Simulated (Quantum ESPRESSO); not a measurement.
## Band extrema and thermoelectric coefficients of BaTiO3

How do electrons and holes move in BaTiO3? Find the band edges, their curvature and the transport coefficients against doping.

Program: Quantum ESPRESSO 7.5. Level of theory: DFT PBEsol, scalar-relativistic, plane waves, GBRV ultrasoft pseudopotentials. Results are calculated unless marked as measured.

## Step 1: Set-up

The structure is cubic, space group Pm-3m (No. 221). Conventional cell: a = 4.006 Å, b = 4.006 Å, c = 4.006 Å, α = 90.00°, β = 90.00°, γ = 90.00°. Nearest to Ba lie 12 O at 2.83 Å. Nearest to Ti lie 6 O at 2.00 Å. Nearest to O lie 2 Ti at 2.00 Å and 4 Ba at 2.83 Å. Farther neighbours and most contacts between anions are not listed.

## Step 2: A first look on a coarse mesh

A coarse mesh with broad smearing shows cheaply whether there is a gap and how far the cell is from rest. The later settings follow from it.

probe.in reads:

```
 &control
    calculation='scf',
    prefix='x',
    outdir='./tmp',
    pseudo_dir='./pseudo',
    tprnfor=.true.,
    tstress=.true.,
    verbosity='high',
 /
 &system
    ibrav=0,
    nat=5,
    ntyp=3,
    ecutwfc=45.0,
    ecutrho=270.0,
    occupations='smearing',
    smearing='gaussian',
    degauss=0.01,
 /
 &electrons
    conv_thr=1.0d-07,
    mixing_beta=0.7,
    electron_maxstep=100,
 /
ATOMIC_SPECIES
 Ba    137.3270  Ba.upf
 Ti     47.8670  Ti.upf
 O      15.9990  O.upf
CELL_PARAMETERS angstrom
     4.006000000    0.000000000    0.000000000
     0.000000000    4.006000000    0.000000000
     0.000000000    0.000000000    4.006000000
ATOMIC_POSITIONS crystal
 Ba     0.500000000   0.500000000   0.500000000
 Ti     0.000000000   0.000000000   0.000000000
 O      0.500000000   0.000000000   0.000000000
 O      0.000000000   0.500000000   0.000000000
 O      0.000000000   0.000000000   0.500000000
K_POINTS automatic
 4 4 4 0 0 0
```

Run with:

```
OMP_NUM_THREADS=1 mpirun -n 8 pw.x -nk 8 -in probe.in > probe.out
```

The log of the run:

```text
Program PWSCF v.7.5

     This program is part of the open-source Quantum ESPRESSO suite
     for quantum simulation of materials; please cite
         "P. Giannozzi et al., J. Phys.:Condens. Matter 21 395502 (2009);
         "P. Giannozzi et al., J. Phys.:Condens. Matter 29 465901 (2017);
         "P. Giannozzi et al., J. Chem. Phys. 152 154105 (2020);
     in publications or presentations arising from this work. More details at

     Message from routine setup:
     using ibrav=0 with symmetry is DISCOURAGED, use correct ibrav instead

     G-vector sticks info
     --------------------
     sticks:   dense  smooth     PW     G-vecs:    dense   smooth      PW
     Sum        1225     829    249                32423    17773    2969

     Using Slab Decomposition

     bravais-lattice index     =            0
     lattice parameter (alat)  =       7.5702  a.u.
     unit-cell volume          =     433.8398 (a.u.)^3
     number of atoms/cell      =            5
     number of atomic types    =            3
     number of electrons       =        40.00
     number of Kohn-Sham states=           24
     kinetic-energy cutoff     =      45.0000  Ry
     charge density cutoff     =     270.0000  Ry
     scf convergence threshold =      1.0E-07
     mixing beta               =       0.7000
     number of iterations used =            8  plain     mixing
     Exchange-correlation= SLA  PW   PSX  PSC
                           (   1   4  10   8   0   0   0)

     celldm(1)=   7.570243  celldm(2)=   0.000000  celldm(3)=   0.000000
     celldm(4)=   0.000000  celldm(5)=   0.000000  celldm(6)=   0.000000

     crystal axes: (cart. coord. in units of alat)
               a(1) = (   1.000000   0.000000   0.000000 )
               a(2) = (   0.000000   1.000000   0.000000 )
               a(3) = (   0.000000   0.000000   1.000000 )

     reciprocal axes: (cart. coord. in units 2 pi/alat)
               b(1) = (  1.000000  0.000000  0.000000 )
               b(2) = (  0.000000  1.000000  0.000000 )
               b(3) = (  0.000000  0.000000  1.000000 )

     PseudoPot. # 1 for Ba read from file:
     ./pseudo/Ba.upf
     Pseudo is Ultrasoft + core correction, Zval = 10.0
     Using radial grid of  907 points,  7 beta functions with:
                l(1) =   0
                l(2) =   0
                l(3) =   1
                l(4) =   1
                l(5) =   2
                l(6) =   2
                l(7) =   3
     Q(r) pseudized with  6 coefficients,  rinner =    1.700   1.700   1.700
                                                       1.700   1.700   1.700
                                                       1.700

     PseudoPot. # 2 for Ti read from file:
     ./pseudo/Ti.upf
     Pseudo is Ultrasoft + core correction, Zval = 12.0
     Using radial grid of  851 points,  6 beta functions with:
                l(1) =   0
                l(2) =   0
                l(3) =   1
                l(4) =   1
                l(5) =   2
                l(6) =   2
     Q(r) pseudized with  6 coefficients,  rinner =    1.000   1.000   1.000
                                                       1.000   1.000

     PseudoPot. # 3 for O  read from file:
     ./pseudo/O.upf
     Pseudo is Ultrasoft + core correction, Zval =  6.0
     Using radial grid of  737 points,  5 beta functions with:
                l(1) =   0
                l(2) =   0
                l(3) =   1
                l(4) =   1
                l(5) =   2
     Q(r) pseudized with  8 coefficients,  rinner =    0.900   0.900   0.900
                                                       0.900   0.900

     atomic species   valence    mass     pseudopotential
     Ba               10.00   137.32700     Ba( 1.00)
     Ti               12.00    47.86700     Ti( 1.00)
     O                 6.00    15.99900     O ( 1.00)

     48 Sym. Ops., with inversion, found

                                    s                        frac. trans.

      isym =  1     identity

 cryst.   s( 1) = (     1          0          0      )
                  (     0          1          0      )
                  (     0          0          1      )

 cart.    s( 1) = (  1.0000000  0.0000000  0.0000000 )
                  (  0.0000000  1.0000000  0.0000000 )
                  (  0.0000000  0.0000000  1.0000000 )

      isym =  2     180 deg rotation - cart. axis [0,0,1]

 cryst.   s( 2) = (    -1          0          0      )
                  (     0         -1          0      )
                  (     0          0          1      )

 cart.    s( 2) = ( -1.0000000  0.0000000  0.0000000 )
                  (  0.0000000 -1.0000000  0.0000000 )
                  (  0.0000000  0.0000000  1.0000000 )

      isym =  3     180 deg rotation - cart. axis [0,1,0]

 cryst.   s( 3) = (    -1          0          0      )
                  (     0          1          0      )
                  (     0          0         -1      )

 cart.    s( 3) = ( -1.0000000  0.0000000  0.0000000 )
                  (  0.0000000  1.0000000  0.0000000 )
                  (  0.0000000  0.0000000 -1.0000000 )

      isym =  4     180 deg rotation - cart. axis [1,0,0]

 cryst.   s( 4) = (     1          0          0      )
                  (     0         -1          0      )
                  (     0          0         -1      )

 cart.    s( 4) = (  1.0000000  0.0000000  0.0000000 )
                  (  0.0000000 -1.0000000  0.0000000 )
                  (  0.0000000  0.0000000 -1.0000000 )

      isym =  5     180 deg rotation - cart. axis [1,1,0]

 cryst.   s( 5) = (     0          1          0      )
[...]
cart.    s( 5) = (  0.0000000  1.0000000  0.0000000 )
[...]
isym =  6     180 deg rotation - cart. axis [1,-1,0]

 cryst.   s( 6) = (     0         -1          0      )
[...]
cart.    s( 6) = (  0.0000000 -1.0000000  0.0000000 )
[...]
isym =  7      90 deg rotation - cart. axis [0,0,-1]

 cryst.   s( 7) = (     0         -1          0      )
[...]
cart.    s( 7) = (  0.0000000  1.0000000  0.0000000 )
[...]
isym =  8      90 deg rotation - cart. axis [0,0,1]

 cryst.   s( 8) = (     0          1          0      )
[...]
cart.    s( 8) = (  0.0000000 -1.0000000  0.0000000 )
[...]
isym =  9     180 deg rotation - cart. axis [1,0,1]

 cryst.   s( 9) = (     0          0          1      )
[...]
cart.    s( 9) = (  0.0000000  0.0000000  1.0000000 )
[...]
0.4814   0.4814   0.6137   7.0397   7.7231   7.7231   8.6101   8.6101
     8.6588   8.9805   9.7556   9.7556  12.0090  12.9157  12.9157  14.1746

     occupation numbers
     1.0000   1.0000   1.0000   1.0000   1.0000   1.0000   1.0000   1.0000
     1.0000   1.0000   1.0000   1.0000   1.0000   1.0000   1.0000   1.0000
     1.0000   1.0000   1.0000   1.0000   0.0000   0.0000   0.0000   0.0000

          k = 0.0000 0.0000-0.5000 (  2240 PWs)   bands (ev):

   -46.1282 -22.5143 -22.4612 -22.4612 -14.2867  -6.7698  -5.8025  -5.5391
     0.5723   0.5723   0.8279   6.2078   7.4278   7.4278   8.2547   8.2913
     8.3741   8.3741   9.5131   9.5131  12.0808  13.7058  13.7058  14.1772

     occupation numbers
     1.0000   1.0000   1.0000   1.0000   1.0000   1.0000   1.0000   1.0000
[...]
k = 0.0000 0.2500 0.2500 (  2213 PWs)   bands (ev):

[...]
occupation numbers
[...]
k = 0.0000 0.2500-0.5000 (  2210 PWs)   bands (ev):

[...]
occupation numbers
[...]
k = 0.0000-0.5000-0.5000 (  2192 PWs)   bands (ev):

[...]
occupation numbers
[...]
k = 0.2500 0.2500 0.2500 (  2223 PWs)   bands (ev):

[...]
occupation numbers
[...]
k = 0.2500 0.2500-0.5000 (  2190 PWs)   bands (ev):

[...]
occupation numbers
[...]
k = 0.2500-0.5000-0.5000 (  2224 PWs)   bands (ev):

[...]
occupation numbers
[...]
1.0000   1.0000   1.0000   1.0000   1.0000   1.0000   1.0000   1.0000
     1.0000   1.0000   1.0000   1.0000   0.0000   0.0000   0.0000   0.0000

          k =-0.5000-0.5000-0.5000 (  2272 PWs)   bands (ev):

   -46.1268 -22.5081 -22.5081 -22.5081 -14.1402  -5.6029  -5.6029  -5.6029
    -0.3443  -0.3443  -0.3443   5.6966   6.3763   6.3763   7.8339   7.8339
     7.8339  10.2123  10.2123  10.2123  14.3890  14.3890  14.3890  16.9319

     occupation numbers
     1.0000   1.0000   1.0000   1.0000   1.0000   1.0000   1.0000   1.0000
     1.0000   1.0000   1.0000   1.0000   1.0000   1.0000   1.0000   1.0000
     1.0000   1.0000   1.0000   1.0000   0.0000   0.0000   0.0000   0.0000

     the Fermi energy is    11.0976 ev

!    total energy              =    -286.73499816 Ry
     estimated scf accuracy    <          5.0E-10 Ry
     smearing contrib. (-TS)   =      -0.00000000 Ry
     internal energy E=F+TS    =    -286.73499816 Ry

     The total energy is F=E-TS. E is the sum of the following terms:
     one-electron contribution =     -71.99429872 Ry
     hartree contribution      =      59.66542195 Ry
     xc contribution           =     -67.25708622 Ry
     ewald contribution        =    -207.14903518 Ry

     convergence has been achieved in  11 iterations

     negative rho (up, down):  8.856E-02 0.000E+00

     Forces acting on atoms (cartesian axes, Ry/au):

     atom    1 type  1   force =     0.00000000    0.00000000    0.00000000
     atom    2 type  2   force =     0.00000000    0.00000000    0.00000000
     atom    3 type  3   force =     0.00000000    0.00000000    0.00000000
     atom    4 type  3   force =     0.00000000    0.00000000    0.00000000
     atom    5 type  3   force =     0.00000000    0.00000000    0.00000000
     The non-local contrib.  to forces
     atom    1 type  1   force =     0.00000000    0.00000000    0.00000000
     atom    2 type  2   force =     0.00000000    0.00000000    0.00000000
     atom    3 type  3   force =     0.00000000    0.00000000    0.00000000
     atom    4 type  3   force =     0.00000000    0.00000000    0.00000000
     atom    5 type  3   force =     0.00000000    0.00000000    0.00000000
     The ionic contribution  to forces
     atom    1 type  1   force =     0.00000000    0.00000000    0.00000000
     atom    2 type  2   force =    -0.00000000   -0.00000000   -0.00000000
     atom    3 type  3   force =     0.00000000   -0.00000000   -0.00000000
     atom    4 type  3   force =    -0.00000000    0.00000000   -0.00000000
     atom    5 type  3   force =    -0.00000000   -0.00000000    0.00000000
     The local contribution  to forces
     atom    1 type  1   force =     0.00000000    0.00000000    0.00000000
[...]
The core correction contribution to forces
[...]
The Hubbard contrib.    to forces
[...]
atom    3 type  3   force =     0.00000000    0.00000000    0.00000000
     atom    4 type  3   force =     0.00000000    0.00000000    0.00000000
     atom    5 type  3   force =     0.00000000    0.00000000    0.00000000
     The SCF correction term to forces
     atom    1 type  1   force =     0.00000000   -0.00000000    0.00000000
     atom    2 type  2   force =     0.00000000    0.00000000    0.00000000
     atom    3 type  3   force =    -0.00000000    0.00000000    0.00000000
     atom    4 type  3   force =     0.00000000    0.00000000   -0.00000000
     atom    5 type  3   force =     0.00000000    0.00000000   -0.00000000

     Total force =     0.000000     Total SCF correction =     0.000000

     Computing stress (Cartesian axis) and pressure

     negative rho (up, down):  8.856E-02 0.000E+00
          total   stress  (Ry/bohr**3)                   (kbar)     P=      -35.60
  -0.00024202   0.00000000   0.00000000          -35.60        0.00        0.00
   0.00000000  -0.00024202   0.00000000            0.00      -35.60        0.00
   0.00000000   0.00000000  -0.00024202            0.00        0.00      -35.60

     kinetic stress (kbar)  18749.71      0.00      0.00
                                0.00  18749.71      0.00
                                0.00      0.00  18749.71

     local   stress (kbar)   -364.42      0.00      0.00
                                0.00   -364.42      0.00
                                0.00      0.00   -364.42

     nonloc. stress (kbar)   3759.62      0.00      0.00
                                0.00   3759.62      0.00
                                0.00      0.00   3759.62

     hartree stress (kbar)   6743.72      0.00      0.00
                                0.00   6743.72     -0.00
                                0.00     -0.00   6743.72

     exc-cor stress (kbar)   3099.14     -0.00     -0.00
                               -0.00   3099.14     -0.00
                               -0.00     -0.00   3099.14

     corecor stress (kbar)  -8610.22      0.00      0.00
                                0.00  -8610.22      0.00
                                0.00      0.00  -8610.22

     ewald   stress (kbar) -23413.15     -0.00     -0.00
                               -0.00 -23413.15     -0.00
                               -0.00     -0.00 -23413.15

     hubbard stress (kbar)      0.00      0.00      0.00
                                0.00      0.00      0.00
[...]
DFT-D   stress (kbar)      0.00      0.00      0.00
[...]
XDM     stress (kbar)      0.00      0.00      0.00
[...]
dft-nl  stress (kbar)      0.00      0.00      0.00
                                0.00      0.00      0.00
                                0.00      0.00      0.00

     TS-vdW  stress (kbar)      0.00      0.00      0.00
                                0.00      0.00      0.00
                                0.00      0.00      0.00

     MDB     stress (kbar)      0.00      0.00      0.00
                                0.00      0.00      0.00
                                0.00      0.00      0.00

     3D-RISM stress (kbar)      0.00      0.00      0.00
                                0.00      0.00      0.00
                                0.00      0.00      0.00

     Writing all to output data dir ./tmp/x.save/ :
     XML data file, charge density, pseudopotentials, collected wavefunctions

   JOB DONE.
```

Run time: 4.5 s. Hardware: 8 MPI ranks of Arm Neoverse V2, shared host; peak memory 0.09 GiB.

A gap read on the k-mesh alone can miss the band edges.

This step gave:

```
free energy                  : -3901.2284 eV
energy per atom              : -780.2457 eV
volume per atom              : 12.86 Å³
pressure                     : -3.56 GPa
gap on the ground-state mesh : 1.728 eV
```

The cell starts stretched (-3.6 GPa), and the mesh shows a gap of 1.73 eV.

(Part 1 of 5 ends here.)

[Launcher and loader lines and one remark on files are left out of these logs.]

[Logs are printed without paths, hosts, clocks, repeated set-up lines and the standing remarks that a program may print on its own settings, such as how far it seeks lower states.]

[Hosts, paths, dates, database ids (printed as entryN), source tags and the programs' standing remarks are cut or masked in the printed files.]
